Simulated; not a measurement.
**Structural relaxation of glassy 72SiO2-16K2O-12SrO (mol %) (92 atoms)**

How does glassy 72SiO2-16K2O-12SrO (mol %) (92 atoms) relax, and what do bonds, charges and levels look like afterwards?

Method: Kohn-Sham DFT, PBE, PAW (set soft_2), plane waves.

## (1) Starting point

The cell holds 92 atoms: 23 Si, 10 K, 4 Sr and 55 O. Its edges and angles: a = 11.353 Å, b = 11.353 Å, c = 11.353 Å, α = 90.0°, β = 90.0°, γ = 90.0°. 92 atoms (23 Si, 10 K, 4 Sr, 55 O) placed at random at 2.62 g/cm³, melted at 4000 K for 10 ps at fixed volume with the Morse and Coulomb pair potential with partial charges (Pedone, Malavasi, Menziani, Cormack and Segre, J. Phys. Chem. B 110, 11780 (2006)). Quenched from 1500 K to 300 K at 50 K/ps and fixed volume, held 10 ps at zero pressure, then minimised at fixed cell.

Limits known from the start: The quench rate of 50 K/ps far exceeds what a furnace or splat quench reaches, so expect more defects and frozen-in strain than in a real sample. The starting topology of bonds comes from the classical model. Only the Γ point is sampled, in a cell whose shortest periodic width is 11 Å.

## (2) Single point at the start

The forces at the start show how far the geometry lies from a minimum of this functional.

The input, input.yaml:

```yaml
crystal:
  lattice:
    - [11.35349, 0.0, 0.0]
    - [0.0, 11.35349, 0.0]
    - [0.0, 0.0, 11.35349]
  atoms:
    - { symbol: Si, position: [0.24102, 0.1601, 0.63625] }
    - { symbol: Si, position: [0.89245, 0.52708, 0.56957] }
    - { symbol: Si, position: [0.98353, 0.26618, 0.61542] }
    - { symbol: Si, position: [0.68196, 0.42267, 0.41039] }
    - { symbol: Si, position: [0.00453, 0.38194, 0.18905] }
    - { symbol: Si, position: [0.61683, 0.45861, 0.93575] }
    - { symbol: Si, position: [0.43547, 0.64744, 0.84724] }
    - { symbol: Si, position: [0.19354, 0.3485, 0.98806] }
    - { symbol: Si, position: [0.17614, 0.61071, 0.91811] }
    - { symbol: Si, position: [0.09233, 0.53138, 0.39009] }
    - { symbol: Si, position: [0.43344, 0.05267, 0.17753] }
    - { symbol: Si, position: [0.75757, 0.16376, 0.48942] }
    - { symbol: Si, position: [0.41647, 0.7908, 0.23538] }
    - { symbol: Si, position: [0.96881, 0.26441, 0.88666] }
    - { symbol: Si, position: [0.63119, 0.82657, 0.89195] }
    - { symbol: Si, position: [0.77312, 0.52139, 0.16681] }
    - { symbol: Si, position: [0.01824, 0.89752, 0.06872] }
    - { symbol: Si, position: [0.88911, 0.13769, 0.10767] }
    - { symbol: Si, position: [0.78478, 0.75758, 0.67204] }
    - { symbol: Si, position: [0.15885, 0.70279, 0.17661] }
    - { symbol: Si, position: [0.69365, 0.03098, 0.25854] }
    - { symbol: Si, position: [0.67395, 0.76795, 0.16214] }
    - { symbol: Si, position: [0.4575, 0.27769, 0.05498] }
    - { symbol: K, position: [0.22925, 0.4612, 0.67514] }
    - { symbol: K, position: [0.51948, 0.14325, 0.79697] }
    - { symbol: K, position: [0.51122, 0.97451, 0.5266] }
    - { symbol: K, position: [0.86428, 0.80128, 0.40188] }
    - { symbol: K, position: [0.27441, 0.06745, 0.91377] }
    - { symbol: K, position: [0.22403, 0.26727, 0.35589] }
    - { symbol: K, position: [0.51148, 0.37908, 0.67082] }
    - { symbol: K, position: [0.38796, 0.50843, 0.28471] }
    - { symbol: K, position: [0.46547, 0.24603, 0.38979] }
    - { symbol: K, position: [0.21884, 0.97152, 0.39596] }
    - { symbol: Sr, position: [0.49589, 0.66559, 0.52256] }
    - { symbol: Sr, position: [0.87917, 0.6051, 0.90083] }
    - { symbol: Sr, position: [0.80733, 0.04812, 0.77364] }
    - { symbol: Sr, position: [0.08573, 0.86242, 0.75517] }
    - { symbol: O, position: [0.09295, 0.82752, 0.17391] }
    - { symbol: O, position: [0.91698, 0.81499, 0.02336] }
    - { symbol: O, position: [0.32341, 0.13654, 0.52702] }
    - { symbol: O, position: [0.70181, 0.49782, 0.04641] }
    - { symbol: O, position: [0.68766, 0.76716, 0.57464] }
    - { symbol: O, position: [0.55356, 0.33223, 0.96368] }
    - { symbol: O, position: [0.89231, 0.17136, 0.96759] }
    - { symbol: O, position: [0.63958, 0.96123, 0.87216] }
    - { symbol: O, position: [0.10668, 0.25361, 0.92715] }
    - { symbol: O, position: [0.95446, 0.22426, 0.75057] }
    - { symbol: O, position: [0.55595, 0.46503, 0.44376] }
    - { symbol: O, position: [0.69987, 0.28211, 0.43354] }
    - { symbol: O, position: [0.3239, 0.3064, 0.01057] }
    - { symbol: O, position: [0.11866, 0.23677, 0.59218] }
    - { symbol: O, position: [0.55519, 0.05949, 0.25912] }
    - { symbol: O, position: [0.76171, 0.66172, 0.19235] }
    - { symbol: O, position: [0.68736, 0.12536, 0.60136] }
    - { symbol: O, position: [0.50717, 0.7696, 0.85235] }
    - { symbol: O, position: [0.87808, 0.86251, 0.66612] }
    - { symbol: O, position: [0.30493, 0.66564, 0.89881] }
    - { symbol: O, position: [0.65461, 0.78891, 0.02609] }
    - { symbol: O, position: [0.72796, 0.76131, 0.80419] }
    - { symbol: O, position: [0.77901, 0.48647, 0.4955] }
    - { symbol: O, position: [0.08709, 0.65276, 0.82338] }
    - { symbol: O, position: [0.8559, 0.6313, 0.656] }
    - { symbol: O, position: [0.42079, 0.91208, 0.16048] }
    - { symbol: O, position: [0.19498, 0.46885, 0.91496] }
    - { symbol: O, position: [0.13707, 0.64311, 0.05112] }
    - { symbol: O, position: [0.93662, 0.39293, 0.91093] }
    - { symbol: O, position: [0.19152, 0.03898, 0.68503] }
    - { symbol: O, position: [0.40888, 0.8139, 0.37241] }
    - { symbol: O, position: [0.72187, 0.45397, 0.27825] }
    - { symbol: O, position: [0.10282, 0.92833, 0.96455] }
    - { symbol: O, position: [0.54238, 0.72684, 0.21201] }
    - { symbol: O, position: [0.76244, 0.10741, 0.16162] }
    - { symbol: O, position: [0.89172, 0.19815, 0.53012] }
    - { symbol: O, position: [0.68368, 0.46137, 0.81732] }
    - { symbol: O, position: [0.90849, 0.4803, 0.15479] }
    - { symbol: O, position: [0.47567, 0.33066, 0.17847] }
    - { symbol: O, position: [0.12529, 0.37803, 0.11383] }
    - { symbol: O, position: [0.74974, 0.06455, 0.38552] }
    [... 8 atom lines left out ...]
    - { symbol: O, position: [0.03979, 0.41212, 0.32394] }
    - { symbol: O, position: [0.94424, 0.25353, 0.17099] }
    - { symbol: O, position: [0.11185, 0.62371, 0.28283] }
    - { symbol: O, position: [0.95575, 0.4059, 0.6127] }
    - { symbol: O, position: [0.7057, 0.8907, 0.2298] }
    - { symbol: O, position: [0.96447, 0.01996, 0.12449] }
kpoints:
  mp_grid: { grid: [1, 1, 1] }
hamiltonian:
  xc: pbe
scf:
  occupations: { method: fixed }
output:
  forces: true
```

The run is started by

```sh
$ dft run input.yaml --threads 4 --pin off --max-ram 8192MiB --backend cpu --events-out ev --progress --plain --runs-dir out
```

Numbers of over 12 decimals in the logs are rounded to 6 here.

Log:

```text
Engine: dft, x86_64-unknown-linux-gnu
Pseudopotentials: kind: paw
Pseudopotential: Si, paw, valence charge 4, recommended cutoff 420 eV (normal), Si.paw
Pseudopotential: K, paw, valence charge 9, recommended cutoff 420 eV (normal), K.paw
Pseudopotential: Sr, paw, valence charge 10, recommended cutoff 420 eV (normal), Sr.paw
Pseudopotential: O, paw, valence charge 6, recommended cutoff 420 eV (normal), O.paw
[... 5 lines on functional and potentials left out ...]
Crystal: 92 atoms, lattice volume = 1463.485 Å³
Basis set: ecut = 420 eV, 28425 PW (Γ), exchange–correlation on 160×160×160 points (8 copies of the dense FFT grid, shifted against one another)
Bands: 368, of which v1, the nominal top of the filled ones, is band 276 counted from 1 (275 counted from 0)
Symmetry: 1 space group operations
Space group: P1 (ITA 1), of the structure as read, at distance tolerance 1.1e-4 Å
k-points: 1
[... 9 lines on functional and potentials left out ...]
Initial density: superposition of atomic densities (neutral atoms: chi_scale 0, normalization atom), corrected by the library's trained network
Initial wavefunctions: pseudopotential atomic-orbital guess
Functional: x = pbe(κ = 0.804, μ = 0.219515), c = pbe(β = 0.066725)
SCF iter   1: F=—  HF=-75487.597834 eV  |F-HF|=—  |Δ(HF+E_count)|=         —  Δρ=1.98e-3  dr2=8.52e-2  ethr=1.77e-3  ⟨swp⟩=5.0  Hψ=1301  notcnv=0  defer=89
preconditioner: auto → Resta (q_TF=auto, 2.319 Å⁻¹)  ε∞=2.9  [insulator: Δε(μ)=2.429 eV  Ē_g=15.990 eV  n_scr=304 (ndim 8)  ℏωp=22.2 eV  f_vac=0.173  ε∞_Penn≈2.9]
SCF iter   2: F=—  HF=-75487.595937 eV  |F-HF|=—  |Δ(HF+E_count)|=   1.90e-3  Δρ=1.10e-3  dr2=2.02e-2  ethr=1.54e-5  ⟨swp⟩=4.0  Hψ=595  notcnv=0  defer=90
SCF iter   3: F=—  HF=-75487.598299 eV  |F-HF|=—  |Δ(HF+E_count)|=   2.36e-3  Δρ=4.97e-4  dr2=6.43e-3  ethr=3.65e-6  ⟨swp⟩=3.0  Hψ=502  notcnv=0  defer=82
automatic band count: iteration 3 solves 360 bands in place of 368: the levels show a gap, and the empty bands left out lie too high to hold charge; the band table lists the bands solved (type scf.n_extra_bands for more)
SCF iter   4: F=—  HF=-75487.598578 eV  |F-HF|=—  |Δ(HF+E_count)|=   2.79e-4  Δρ=1.73e-4  dr2=5.77e-4  ethr=1.16e-6  ⟨swp⟩=3.0  Hψ=502  notcnv=0  defer=82
SCF iter   5: F=—  HF=-75487.598763 eV  |F-HF|=—  |Δ(HF+E_count)|=   1.86e-4  Δρ=1.08e-4  dr2=1.52e-4  ethr=1.05e-7  ⟨swp⟩=2.0  Hψ=507  notcnv=0  defer=82
SCF iter   6: F=—  HF=-75487.598747 eV  |F-HF|=—  |Δ(HF+E_count)|=   1.57e-5  Δρ=2.98e-5  dr2=1.46e-5  ethr=2.75e-8  ⟨swp⟩=2.0  Hψ=513  notcnv=0  defer=82
SCF iter   7: F=—  HF=-75487.595628 eV  |F-HF|=—  |Δ(HF+E_count)|=   3.12e-3  Δρ=1.62e-5  dr2=3.50e-6  ethr=2.64e-9  ⟨swp⟩=2.0  Hψ=635  notcnv=0  defer=82
SCF iter   8: F=—  HF=-75487.595629 eV  |F-HF|=—  |Δ(HF+E_count)|=   1.26e-6  Δρ=6.09e-6  dr2=5.90e-7  ethr=6.35e-10  ⟨swp⟩=2.0  Hψ=497  notcnv=0  defer=82
SCF iter   9: F=-75487.595630 eV  HF=-75487.595629 eV  |F-HF|=4.59e-8  |Δ(HF+E_count)|=   3.93e-7  Δρ=1.79e-6  dr2=6.30e-8  ethr=1.81e-11  ⟨swp⟩=3.0  Hψ=1167  notcnv=0
SCF 1 converged in 9 iterations: F = -75487.595630 eV  dr2 = 6.30e-8
  greatest PAW one-centre occupation: 0.988 electrons in one spin orbital (limit 2), on the K atom at site 31 (counted from 0), in its partial waves of l = 0
SCF converged after 9 iterations
Free energy (F): -75487.595630 eV
Harris-Foulkes:  -75487.595629 eV  (|F-HF|=4.59e-8)
Internal energy: -75487.595630 eV  (E = F + TS)
E sigma→0 (E₀):  -75487.595630 eV
Fermi energy:    4.718960 eV
--- Per-component energies (eV) ---
  E_band       = -3157.997795
  E_kinetic    = 14403.113421
  E_local      = -39278.253108  (includes V_loc(G=0)·N_el)
  E_nonlocal   = 4142.205691
  E_hartree    = 14372.879797
  E_xc         = -7437.548798
  E_vxc        = -8636.416371  (∫ρ·V_xc dr)
  E_paw        = -39139.158664  (= ΣΔE_a)
  E_vpaw       = -2534.533087  (= ΣTr[D̂ρ^β])
  E_aug_tail   = 0.141290  (compensation charges beyond the density's cutoff)
  E_ewald      = -22550.975259
  E_smearing   = -0.000000  (= −TS)
  E_closure    = -0.000000  (closes the sum)
  Σ components = -75487.595630   (vs F -75487.595630, Δ=0.00e0)
--- Forces (eV/Å), atoms counted from 1 ---
  atom   1  Si    -0.10821782    -0.12653834     0.64254766
  atom   2  Si     0.06930930    -1.36378540    -1.67981811
  atom   3  Si    -0.17151090     0.15547028     0.53731419
  atom   4  Si     2.08559957     0.09382892     0.26449744
  atom   5  Si    -0.09241930    -0.52800703    -0.82203004
  atom   6  Si    -0.78375241     0.75734762    -0.17139081
  atom   7  Si     0.89753759    -1.13096556     0.65117762
  atom   8  Si    -1.77175454     0.59664092     0.54144914
  atom   9  Si     1.05103750    -0.31799289     1.20254544
  atom  10  Si    -0.34945854    -0.44764869    -1.12850808
  atom  11  Si     0.46855339    -0.19763253     0.26312474
  atom  12  Si     0.24858470     1.22131758     0.04736516
  atom  13  Si     0.16940532     1.43669475     0.09908559
  atom  14  Si     0.73312866     1.42583846     1.30830272
[...]
atom  91  O      0.93376774    -0.33937923     0.82553247
  atom  92  O      0.43441600     0.52097642     1.39393069
  max |Σ_I F_I| component: 1.09e-4 eV/Å
```

Wall time 7.7 s (4 threads of Intel Xeon Platinum 8488C (Sapphire Rapids), shared host); peak memory 1.7 GiB; 28 s of CPU time.

The column dr2 measures how far the density is from self-consistency, as an energy; F and HF (Harris–Foulkes) agree once it is small.

Read from the output:

```
free energy            : -75487.5956 eV
free energy per atom   : -820.5173 eV/atom
SCF cycles             : 9
r.m.s. force component : 0.9156 eV/Å
longest force          : 3.152 eV/Å
Fermi energy           : 4.719 eV
```

The r.m.s. force component of 0.92 eV/Å sets the starting point.

Neighbours are counted within 2.08 Å (O-Si), 3.43 Å (O-K), 3.08 Å (O-Sr).

Length of the force by element and coordination:

```
element  coordination  atoms  mean length of the force (eV/Å)  spread   least   most
      K           all     10                            0.451   0.247  0.0927  0.812
      K             5      3                            0.362   0.122   0.260  0.534
      K             6      6                            0.512   0.291  0.0927  0.812
      K             7      1                            0.346       0   0.346  0.346
      O           all     55                             1.67   0.706   0.541   3.15
      O             2     15                             1.29   0.569   0.541   2.73
      O             3     23                             1.52   0.645   0.783   3.15
      O             4     14                             2.17   0.608    1.11   2.94
      O             5      3                             2.38   0.207    2.12   2.62
     Si           all     23                             1.34   0.468   0.573   2.16
     Sr           all      4                            0.781   0.183   0.559   1.05
     Sr             4      2                            0.940   0.109   0.831   1.05
     Sr             5      1                            0.683       0   0.683  0.683
     Sr             7      1                            0.559       0   0.559  0.559
```

[end of part 1 of 3]

[Logs are printed without paths, hosts, clocks, repeated set-up lines and the standing remarks that a program may print on its own settings, such as how far it seeks lower states.]

[Hosts, paths, dates, database ids (printed as entryN), source tags and the programs' standing remarks are cut or masked in the printed files.]
